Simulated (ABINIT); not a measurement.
# InP (F-43m): a self-consistent loop beyond G0W0, cycle by cycle

How far does self-consistency move the gap of InP (F-43m)?

Main program and level: ABINIT 10.8.3; LDA and many-body steps on it, plane waves.

Most raw output is cut from this account.

### 1. The starting structure

It takes space group F-43m (No. 216, cubic). The conventional cell has a = 5.869 Å, b = 5.869 Å, c = 5.869 Å, α = 90.00°, β = 90.00°, γ = 90.00°. Nearest to In lie 4 P at 2.54 Å. P has 4 In at 2.54 Å nearest. Farther neighbours are not listed.

As a file:

```cif
data_structure
_symmetry_space_group_name_H-M 'F-43m'
_symmetry_Int_Tables_number 216
_cell_length_a 5.8687
_cell_length_b 5.8687
_cell_length_c 5.8687
_cell_angle_alpha 90.000
_cell_angle_beta 90.000
_cell_angle_gamma 90.000
_cell_volume 202.13
loop_
_atom_site_label
_atom_site_type_symbol
_atom_site_symmetry_multiplicity
_atom_site_Wyckoff_symbol
_atom_site_fract_x
_atom_site_fract_y
_atom_site_fract_z
_atom_site_occupancy
In1 In 4 a 0.00000 0.00000 0.00000 1
P1 P 4 d 0.25000 0.25000 0.75000 1
```

The cell and positions come from the Crystallography Open Database and are kept as given unless a step says otherwise.

### 2. Empty states on the mesh, 4×4×4 mesh, 171 bands

This step: ABINIT 10.8.3; DFT, LDA, plane waves, norm-conserving pseudopotentials.

The sums over transitions need many empty states on a uniform mesh; this step solves for them.

run.abi

```
acell 3*1.0 Angstrom
rprim 
  -0.000000000000 2.934350000000 2.934350000000
  2.934350000000 -0.000000000000 2.934350000000
  2.934350000000 2.934350000000 -0.000000000000
ntypat 2
znucl 49 15
natom 2
typat 1 2
xred 
  0.000000000000 0.000000000000 0.000000000000
  0.250000000000 0.250000000000 0.250000000000
pp_dirpath "pseudos"
pseudos "In.upf, P.upf"
ecut 33
ngkpt 4 4 4
nshiftk 1
shiftk 0 0 0
kptopt 1
chksymbreak 0
irdden 1
istwfk *1
nband 171
prtvol 0
optdriver 6
gwr_task "HDIAGO"
paral_kgb 0
occopt 1
indata_prefix "in"
outdata_prefix "out"
tmpdata_prefix "tmp"
```

The run is started by

```
$ OMP_NUM_THREADS=1 mpirun -n 4 abinit run.abi > log
```

Elapsed: 44 s, on 4 MPI ranks of Arm Neoverse V2, shared host; peak memory 2.3 GiB; 2.9 min of CPU time.

Numbers from this step:

```
gap                                                           : 0.4573 eV
k of the valence top                                          : 0, 0, 0
k of the conduction bottom                                    : 0, 0, 0
least direct gap                                              : 0.4573 eV
k points computed                                             : 8
lowest point of the top converged band, above the valence top : 108.1618 eV
```

On this mesh the gap is 0.457 eV.

The density comes from a self-consistent run that is not shown.

### 3. Screening, 4×4×4 mesh, 163 bands, screening to 225.9 eV

The RPA dielectric matrix is built and inverted for each q.

This step: RPA screening on LDA, plane waves, norm-conserving pseudopotentials.

Edit run.abi of step 2 so:

```diff
@@ -20,10 +20,11 @@
 chksymbreak 0
-irdden 1
 istwfk *1
-nband 171
-prtvol 0
-optdriver 6
-gwr_task "HDIAGO"
-paral_kgb 0
 occopt 1
+irdwfk 1
+optdriver 3
+nband 163
+ecuteps 8.3
+inclvkb 2
+awtr 1
+symchi 1
 indata_prefix "in"
```

The job ended after 62 s (4 MPI ranks; peak memory 1.2 GiB; 4.1 min of CPU time).

This step gave:

| Property | Result |
| --- | --- |
| ε∞ with local fields, on this mesh, along the program's q direction | 125.3 |
| the same without local fields | 133.1 |
| plasma frequency | 26.64 eV |
| plane waves in the screening matrix | 387 |

Local fields lower ε∞ by 6 %. The value itself is an artefact of the mesh, where one narrow direct gap carries too much weight.

### 4. G0W0

The self-energy is evaluated for the states that the input lists, and the levels follow from it, in one-shot runs by the linearised quasiparticle equation.

This step: G0W0 on LDA, plane waves, norm-conserving pseudopotentials.

Edit run.abi of step 3 so:

```diff
@@ -23,8 +23,19 @@
 irdwfk 1
-optdriver 3
+optdriver 4
 nband 163
+gwcalctyp 0
+ecutsigx 33
+symsigma 1
+nkptgw 3
+kptgw 
+  0.0000000000 0.0000000000 0.0000000000
+  0.5000000000 0.0000000000 0.0000000000
+  0.5000000000 0.5000000000 0.0000000000
+bdgw 
+  11 17
+  12 16
+  12 15
 ecuteps 8.3
-inclvkb 2
-awtr 1
-symchi 1
+irdscr 1
+ppmodel 1
 indata_prefix "in"
```

Wall time 43 s (4 MPI ranks); peak memory 1.4 GiB; 2.9 min of CPU time.

Numbers from this step:

```yaml
g0w0_gap_on_the_points_computed: 1.309 eV
starting_gap_on_the_mesh: 0.4573 eV
k_of_the_valence_top: 0, 0, 0
k_of_the_conduction_bottom: 0, 0, 0
z_at_the_valence_top: 0.775
z_at_the_conduction_bottom: 0.788
least_direct_g0w0_gap_on_the_computed_points: 1.309 eV
```

The gap on the mesh goes from 0.46 eV to 1.31 eV, a correction of +0.85 eV.

### 5. QSGW, cycle 1

This step: QSGW on LDA, plane waves, norm-conserving pseudopotentials.

Edit run.abi of step 4 so:

```diff
@@ -25,14 +25,24 @@
 nband 163
-gwcalctyp 0
+gwcalctyp 28
 ecutsigx 33
-symsigma 1
-nkptgw 3
+symsigma 0
+nkptgw 8
 kptgw 
   0.0000000000 0.0000000000 0.0000000000
+  0.2500000000 0.0000000000 0.0000000000
   0.5000000000 0.0000000000 0.0000000000
+  0.2500000000 0.2500000000 0.0000000000
+  0.5000000000 0.2500000000 0.0000000000
+  -0.2500000000 0.2500000000 0.0000000000
   0.5000000000 0.5000000000 0.0000000000
+  -0.2500000000 0.5000000000 0.2500000000
 bdgw 
-  11 17
-  12 16
-  12 15
+  11 23
+  11 23
+  11 23
+  11 23
+  11 23
+  11 23
+  11 23
+  11 23
 ecuteps 8.3
@@ -40,2 +50,3 @@
 ppmodel 1
+rhoqpmix 0.3
 indata_prefix "in"
```

Wall time 9.6 min (4 MPI ranks); peak memory 1.6 GiB; 38 min of CPU time.

Numbers from this step:

| Item | Value |
| --- | --- |
| quasiparticle gap on the mesh | 1.521 eV |
| gap of the density functional on the mesh | 0.4573 eV |
| k of the valence top | 0, 0, 0 |
| k of the conduction bottom | 0, 0, 0 |
| Z at the valence top | 1 |
| Z at the conduction bottom | 1 |
| least direct quasiparticle gap on the computed points | 1.521 eV |

Against G0W0 in ABINIT (4×4×4 mesh, 163 bands, screening to 225.9 eV, Godby-Needs plasmon pole), the gap moves by +0.212 eV.

### 6. Screening, 4×4×4 mesh, 163 bands, screening to 225.9 eV

This step: RPA screening on LDA, plane waves, norm-conserving pseudopotentials.

run.abi

```
acell 3*1.0 Angstrom
rprim 
  -0.000000000000 2.934350000000 2.934350000000
  2.934350000000 -0.000000000000 2.934350000000
  2.934350000000 2.934350000000 -0.000000000000
ntypat 2
znucl 49 15
natom 2
typat 1 2
xred 
  0.000000000000 0.000000000000 0.000000000000
  0.250000000000 0.250000000000 0.250000000000
pp_dirpath "pseudos"
pseudos "In.upf, P.upf"
ecut 33
ngkpt 4 4 4
nshiftk 1
shiftk 0 0 0
kptopt 1
chksymbreak 0
istwfk *1
occopt 1
irdwfk 1
optdriver 3
nband 163
ecuteps 8.3
inclvkb 2
awtr 1
symchi 1
gwcalctyp 28
mbpt_sciss 1.011 eV
nqptdm 1
qptdm 
  0 0 0
indata_prefix "in"
outdata_prefix "out"
tmpdata_prefix "tmp"
```

Wall time 9.1 s (4 MPI ranks); peak memory 0.91 GiB.

Numbers from this step:

* ε∞ with local fields, on this mesh, along the program's q direction: 48.12
* the same without local fields: 49.77
* plasma frequency: 26.64 eV
* plane waves in the screening matrix: 387

This screening uses the functional's bands under a rigid shift, the mean opening of the cycle before.

### 7. Screening, 4×4×4 mesh, 163 bands, screening to 225.9 eV

This step: RPA screening on LDA from quasiparticle energies and orbitals, plane waves, norm-conserving pseudopotentials.

Edit run.abi of step 6 so:

```diff
@@ -29,7 +29,13 @@
 symchi 1
+irdqps 1
 gwcalctyp 28
-mbpt_sciss 1.011 eV
-nqptdm 1
+nqptdm 7
 qptdm 
-  0 0 0
+  0.2500000000 0.0000000000 0.0000000000
+  0.5000000000 0.0000000000 0.0000000000
+  0.2500000000 0.2500000000 0.0000000000
+  0.5000000000 0.2500000000 0.0000000000
+  -0.2500000000 0.2500000000 0.0000000000
+  0.5000000000 0.5000000000 0.0000000000
+  -0.2500000000 0.5000000000 0.2500000000
 indata_prefix "in"
```

mrgscr.stdin

```
2
merged
q0_SCR
out_SCR
1
```

The run is started by

```
$ OMP_NUM_THREADS=1 mpirun -n 4 abinit run.abi > log; mrgscr < mrgscr.stdin
```

The job ended after 55 s (4 MPI ranks; peak memory 1.2 GiB).

This step gave:

| Quantity | Value |
| --- | --- |
| plasma frequency | 26.64 eV |
| plane waves in the screening matrix | 387 |

This screening reads the quasiparticle levels of the cycle before.

### 8. QSGW, cycle 2

The corrected levels of the last cycle go back in.

This step: QSGW on LDA, plane waves, norm-conserving pseudopotentials.

Edit run.abi of step 7 so:

```diff
@@ -23,12 +23,10 @@
 irdwfk 1
-optdriver 3
+optdriver 4
 nband 163
-ecuteps 8.3
-inclvkb 2
-awtr 1
-symchi 1
-irdqps 1
 gwcalctyp 28
-nqptdm 7
-qptdm 
+ecutsigx 33
+symsigma 0
+nkptgw 8
+kptgw 
+  0.0000000000 0.0000000000 0.0000000000
   0.2500000000 0.0000000000 0.0000000000
@@ -40,2 +38,16 @@
   -0.2500000000 0.5000000000 0.2500000000
+bdgw 
+  11 23
+  11 23
+  11 23
+  11 23
+  11 23
+  11 23
+  11 23
+  11 23
+ecuteps 8.3
+irdscr 1
+ppmodel 1
+irdqps 1
+rhoqpmix 0.3
 indata_prefix "in"
```

The run is started by

```
$ OMP_NUM_THREADS=1 mpirun -n 4 abinit run.abi > log
```

The job ended after 9.5 min (4 MPI ranks; peak memory 1.6 GiB; 38 min of CPU time).

This step gave:

| Quantity | Value |
| --- | --- |
| quasiparticle gap on the mesh | 1.669 eV |
| gap of the density functional on the mesh | 0.4573 eV |
| k of the valence top | 0, 0, 0 |
| k of the conduction bottom | 0, 0, 0 |
| least direct quasiparticle gap on the computed points | 1.669 eV |

Against the cycle before, the gap moves by +0.148 eV.

### 9. Screening, 4×4×4 mesh, 163 bands, screening to 225.9 eV

This step: RPA screening on LDA, plane waves, norm-conserving pseudopotentials.

run.abi

```
acell 3*1.0 Angstrom
rprim 
  -0.000000000000 2.934350000000 2.934350000000
  2.934350000000 -0.000000000000 2.934350000000
  2.934350000000 2.934350000000 -0.000000000000
ntypat 2
znucl 49 15
natom 2
typat 1 2
xred 
  0.000000000000 0.000000000000 0.000000000000
  0.250000000000 0.250000000000 0.250000000000
pp_dirpath "pseudos"
pseudos "In.upf, P.upf"
ecut 33
ngkpt 4 4 4
nshiftk 1
shiftk 0 0 0
kptopt 1
chksymbreak 0
istwfk *1
occopt 1
irdwfk 1
optdriver 3
nband 163
ecuteps 8.3
inclvkb 2
awtr 1
symchi 1
gwcalctyp 28
mbpt_sciss 1.140 eV
nqptdm 1
qptdm 
  0 0 0
indata_prefix "in"
outdata_prefix "out"
tmpdata_prefix "tmp"
```

It took 9 s on 4 MPI ranks; peak memory 0.92 GiB.

This step gave:

| Property | Result |
| --- | --- |
| ε∞ with local fields, on this mesh, along the program's q direction | 44.99 |
| the same without local fields | 46.49 |
| plasma frequency | 26.64 eV |
| plane waves in the screening matrix | 387 |

This screening uses the functional's bands under a rigid shift, the mean opening of the cycle before.

### 10. Screening, 4×4×4 mesh, 163 bands, screening to 225.9 eV

This step: RPA screening on LDA from quasiparticle energies and orbitals, plane waves, norm-conserving pseudopotentials.

Edit run.abi of step 9 so:

```diff
@@ -29,7 +29,13 @@
 symchi 1
+irdqps 1
 gwcalctyp 28
-mbpt_sciss 1.140 eV
-nqptdm 1
+nqptdm 7
 qptdm 
-  0 0 0
+  0.2500000000 0.0000000000 0.0000000000
+  0.5000000000 0.0000000000 0.0000000000
+  0.2500000000 0.2500000000 0.0000000000
+  0.5000000000 0.2500000000 0.0000000000
+  -0.2500000000 0.2500000000 0.0000000000
+  0.5000000000 0.5000000000 0.0000000000
+  -0.2500000000 0.5000000000 0.2500000000
 indata_prefix "in"
```

mrgscr.stdin is that of step 7.

The run is started by

```
$ OMP_NUM_THREADS=1 mpirun -n 4 abinit run.abi > log; mrgscr < mrgscr.stdin
```

The job ended after 54 s (4 MPI ranks; peak memory 1.2 GiB; 3.6 min of CPU time).

This step gave:

| Item | Value |
| --- | --- |
| plasma frequency | 26.64 eV |
| plane waves in the screening matrix | 387 |

This screening reads the quasiparticle levels of the cycle before.

### 11. QSGW, cycle 3

This step: QSGW on LDA, plane waves, norm-conserving pseudopotentials.

Edit run.abi of step 10 so:

```diff
@@ -23,12 +23,10 @@
 irdwfk 1
-optdriver 3
+optdriver 4
 nband 163
-ecuteps 8.3
-inclvkb 2
-awtr 1
-symchi 1
-irdqps 1
 gwcalctyp 28
-nqptdm 7
-qptdm 
+ecutsigx 33
+symsigma 0
+nkptgw 8
+kptgw 
+  0.0000000000 0.0000000000 0.0000000000
   0.2500000000 0.0000000000 0.0000000000
@@ -40,2 +38,16 @@
   -0.2500000000 0.5000000000 0.2500000000
+bdgw 
+  11 23
+  11 23
+  11 23
+  11 23
+  11 23
+  11 23
+  11 23
+  11 23
+ecuteps 8.3
+irdscr 1
+ppmodel 1
+irdqps 1
+rhoqpmix 0.3
 indata_prefix "in"
```

The run is started by

```
$ OMP_NUM_THREADS=1 mpirun -n 4 abinit run.abi > log
```

Run time: 9.4 min. Hardware: 4 MPI ranks; peak memory 1.6 GiB.

This step gave:

| Item | Value |
| --- | --- |
| quasiparticle gap on the mesh | 1.621 eV |
| gap of the density functional on the mesh | 0.4573 eV |
| k of the valence top | 0, 0, 0 |
| k of the conduction bottom | 0, 0, 0 |
| least direct quasiparticle gap on the computed points | 1.621 eV |

Against the cycle before, the gap moves by −0.048 eV.

### 12. Screening, 4×4×4 mesh, 163 bands, screening to 225.9 eV

This step: RPA screening on LDA, plane waves, norm-conserving pseudopotentials.

run.abi

```
acell 3*1.0 Angstrom
rprim 
  -0.000000000000 2.934350000000 2.934350000000
  2.934350000000 -0.000000000000 2.934350000000
  2.934350000000 2.934350000000 -0.000000000000
ntypat 2
znucl 49 15
natom 2
typat 1 2
xred 
  0.000000000000 0.000000000000 0.000000000000
  0.250000000000 0.250000000000 0.250000000000
pp_dirpath "pseudos"
pseudos "In.upf, P.upf"
ecut 33
ngkpt 4 4 4
nshiftk 1
shiftk 0 0 0
kptopt 1
chksymbreak 0
istwfk *1
occopt 1
irdwfk 1
optdriver 3
nband 163
ecuteps 8.3
inclvkb 2
awtr 1
symchi 1
gwcalctyp 28
mbpt_sciss 1.100 eV
nqptdm 1
qptdm 
  0 0 0
indata_prefix "in"
outdata_prefix "out"
tmpdata_prefix "tmp"
```

Elapsed: 9.3 s, on 4 MPI ranks; peak memory 1.2 GiB.

Numbers from this step:

* ε∞ with local fields, on this mesh, along the program's q direction: 45.91
* the same without local fields: 47.45
* plasma frequency: 26.64 eV
* plane waves in the screening matrix: 387

This screening uses the functional's bands under a rigid shift, the mean opening of the cycle before.

### 13. Screening, 4×4×4 mesh, 163 bands, screening to 225.9 eV

This step: RPA screening on LDA from quasiparticle energies and orbitals, plane waves, norm-conserving pseudopotentials.

Edit run.abi of step 12 so:

```diff
@@ -29,7 +29,13 @@
 symchi 1
+irdqps 1
 gwcalctyp 28
-mbpt_sciss 1.100 eV
-nqptdm 1
+nqptdm 7
 qptdm 
-  0 0 0
+  0.2500000000 0.0000000000 0.0000000000
+  0.5000000000 0.0000000000 0.0000000000
+  0.2500000000 0.2500000000 0.0000000000
+  0.5000000000 0.2500000000 0.0000000000
+  -0.2500000000 0.2500000000 0.0000000000
+  0.5000000000 0.5000000000 0.0000000000
+  -0.2500000000 0.5000000000 0.2500000000
 indata_prefix "in"
```

mrgscr.stdin is that of step 10.

The run is started by

```
$ OMP_NUM_THREADS=1 mpirun -n 4 abinit run.abi > log; mrgscr < mrgscr.stdin
```

Elapsed: 55 s, on 4 MPI ranks; peak memory 1.2 GiB.

Numbers from this step:

- plasma frequency: 26.64 eV
- plane waves in the screening matrix: 387

This screening reads the quasiparticle levels of the cycle before.

### 14. QSGW, cycle 4

This step: QSGW on LDA, plane waves, norm-conserving pseudopotentials.

Edit run.abi of step 13 so:

```diff
@@ -23,12 +23,10 @@
 irdwfk 1
-optdriver 3
+optdriver 4
 nband 163
-ecuteps 8.3
-inclvkb 2
-awtr 1
-symchi 1
-irdqps 1
 gwcalctyp 28
-nqptdm 7
-qptdm 
+ecutsigx 33
+symsigma 0
+nkptgw 8
+kptgw 
+  0.0000000000 0.0000000000 0.0000000000
   0.2500000000 0.0000000000 0.0000000000
@@ -40,2 +38,16 @@
   -0.2500000000 0.5000000000 0.2500000000
+bdgw 
+  11 23
+  11 23
+  11 23
+  11 23
+  11 23
+  11 23
+  11 23
+  11 23
+ecuteps 8.3
+irdscr 1
+ppmodel 1
+irdqps 1
+rhoqpmix 0.3
 indata_prefix "in"
```

The run is started by

```
$ OMP_NUM_THREADS=1 mpirun -n 4 abinit run.abi > log
```

Elapsed: 9.7 min, on 4 MPI ranks; peak memory 1.6 GiB.

This step gave:

| Quantity | Value |
| --- | --- |
| quasiparticle gap on the mesh | 1.556 eV |
| gap of the density functional on the mesh | 0.4573 eV |
| k of the valence top | 0, 0, 0 |
| k of the conduction bottom | 0, 0, 0 |
| least direct quasiparticle gap on the computed points | 1.556 eV |

Against the cycle before, the gap moves by −0.065 eV.

### 15. Screening, 4×4×4 mesh, 163 bands, screening to 225.9 eV

This step: RPA screening on LDA, plane waves, norm-conserving pseudopotentials.

run.abi

```
acell 3*1.0 Angstrom
rprim 
  -0.000000000000 2.934350000000 2.934350000000
  2.934350000000 -0.000000000000 2.934350000000
  2.934350000000 2.934350000000 -0.000000000000
ntypat 2
znucl 49 15
natom 2
typat 1 2
xred 
  0.000000000000 0.000000000000 0.000000000000
  0.250000000000 0.250000000000 0.250000000000
pp_dirpath "pseudos"
pseudos "In.upf, P.upf"
ecut 33
ngkpt 4 4 4
nshiftk 1
shiftk 0 0 0
kptopt 1
chksymbreak 0
istwfk *1
occopt 1
irdwfk 1
optdriver 3
nband 163
ecuteps 8.3
inclvkb 2
awtr 1
symchi 1
gwcalctyp 28
mbpt_sciss 1.044 eV
nqptdm 1
qptdm 
  0 0 0
indata_prefix "in"
outdata_prefix "out"
tmpdata_prefix "tmp"
```

It took 9.3 s on 4 MPI ranks; peak memory 1.2 GiB; 37 s of CPU time.

Numbers from this step:

| Quantity | Value |
| --- | --- |
| ε∞ with local fields, on this mesh, along the program's q direction | 47.27 |
| the same without local fields | 48.88 |
| plasma frequency | 26.64 eV |
| plane waves in the screening matrix | 387 |

This screening uses the functional's bands under a rigid shift, the mean opening of the cycle before.

### 16. Screening, 4×4×4 mesh, 163 bands, screening to 225.9 eV

This step: RPA screening on LDA from quasiparticle energies and orbitals, plane waves, norm-conserving pseudopotentials.

Edit run.abi of step 15 so:

```diff
@@ -29,7 +29,13 @@
 symchi 1
+irdqps 1
 gwcalctyp 28
-mbpt_sciss 1.044 eV
-nqptdm 1
+nqptdm 7
 qptdm 
-  0 0 0
+  0.2500000000 0.0000000000 0.0000000000
+  0.5000000000 0.0000000000 0.0000000000
+  0.2500000000 0.2500000000 0.0000000000
+  0.5000000000 0.2500000000 0.0000000000
+  -0.2500000000 0.2500000000 0.0000000000
+  0.5000000000 0.5000000000 0.0000000000
+  -0.2500000000 0.5000000000 0.2500000000
 indata_prefix "in"
```

mrgscr.stdin is that of step 13.

The run is started by

```
$ OMP_NUM_THREADS=1 mpirun -n 4 abinit run.abi > log; mrgscr < mrgscr.stdin
```

It took 55 s on 4 MPI ranks; peak memory 1.2 GiB; 3.6 min of CPU time.

This step gave:

```
plasma frequency                    : 26.64 eV
plane waves in the screening matrix : 387
```

This screening reads the quasiparticle levels of the cycle before.

[end of part 1 of 2]

[Paths, hosts, dates, memory and timing lines, banners, echoed tables and standing remarks are left out of the program output.]

[Logs are printed without paths, hosts, clocks, repeated set-up lines and the standing remarks that a program may print on its own settings, such as how far it seeks lower states.]

[Runs of the session that timed out or met a known fault of the program may be left out.]

[Hosts, paths, dates, database ids (printed as entryN), source tags and the programs' standing remarks are cut or masked in the printed files.]

[G0W0 gaps are taken among the corrected bands and points alone; a level outside them can change the order at an edge.]

[Where the unnamed code stands beside ABINIT at settings called matched, ABINIT's density can come from a denser mesh and the files from another edition; pairs whose starting gaps differed by over 0.03 eV were left out, so agreement reads better than it is.]
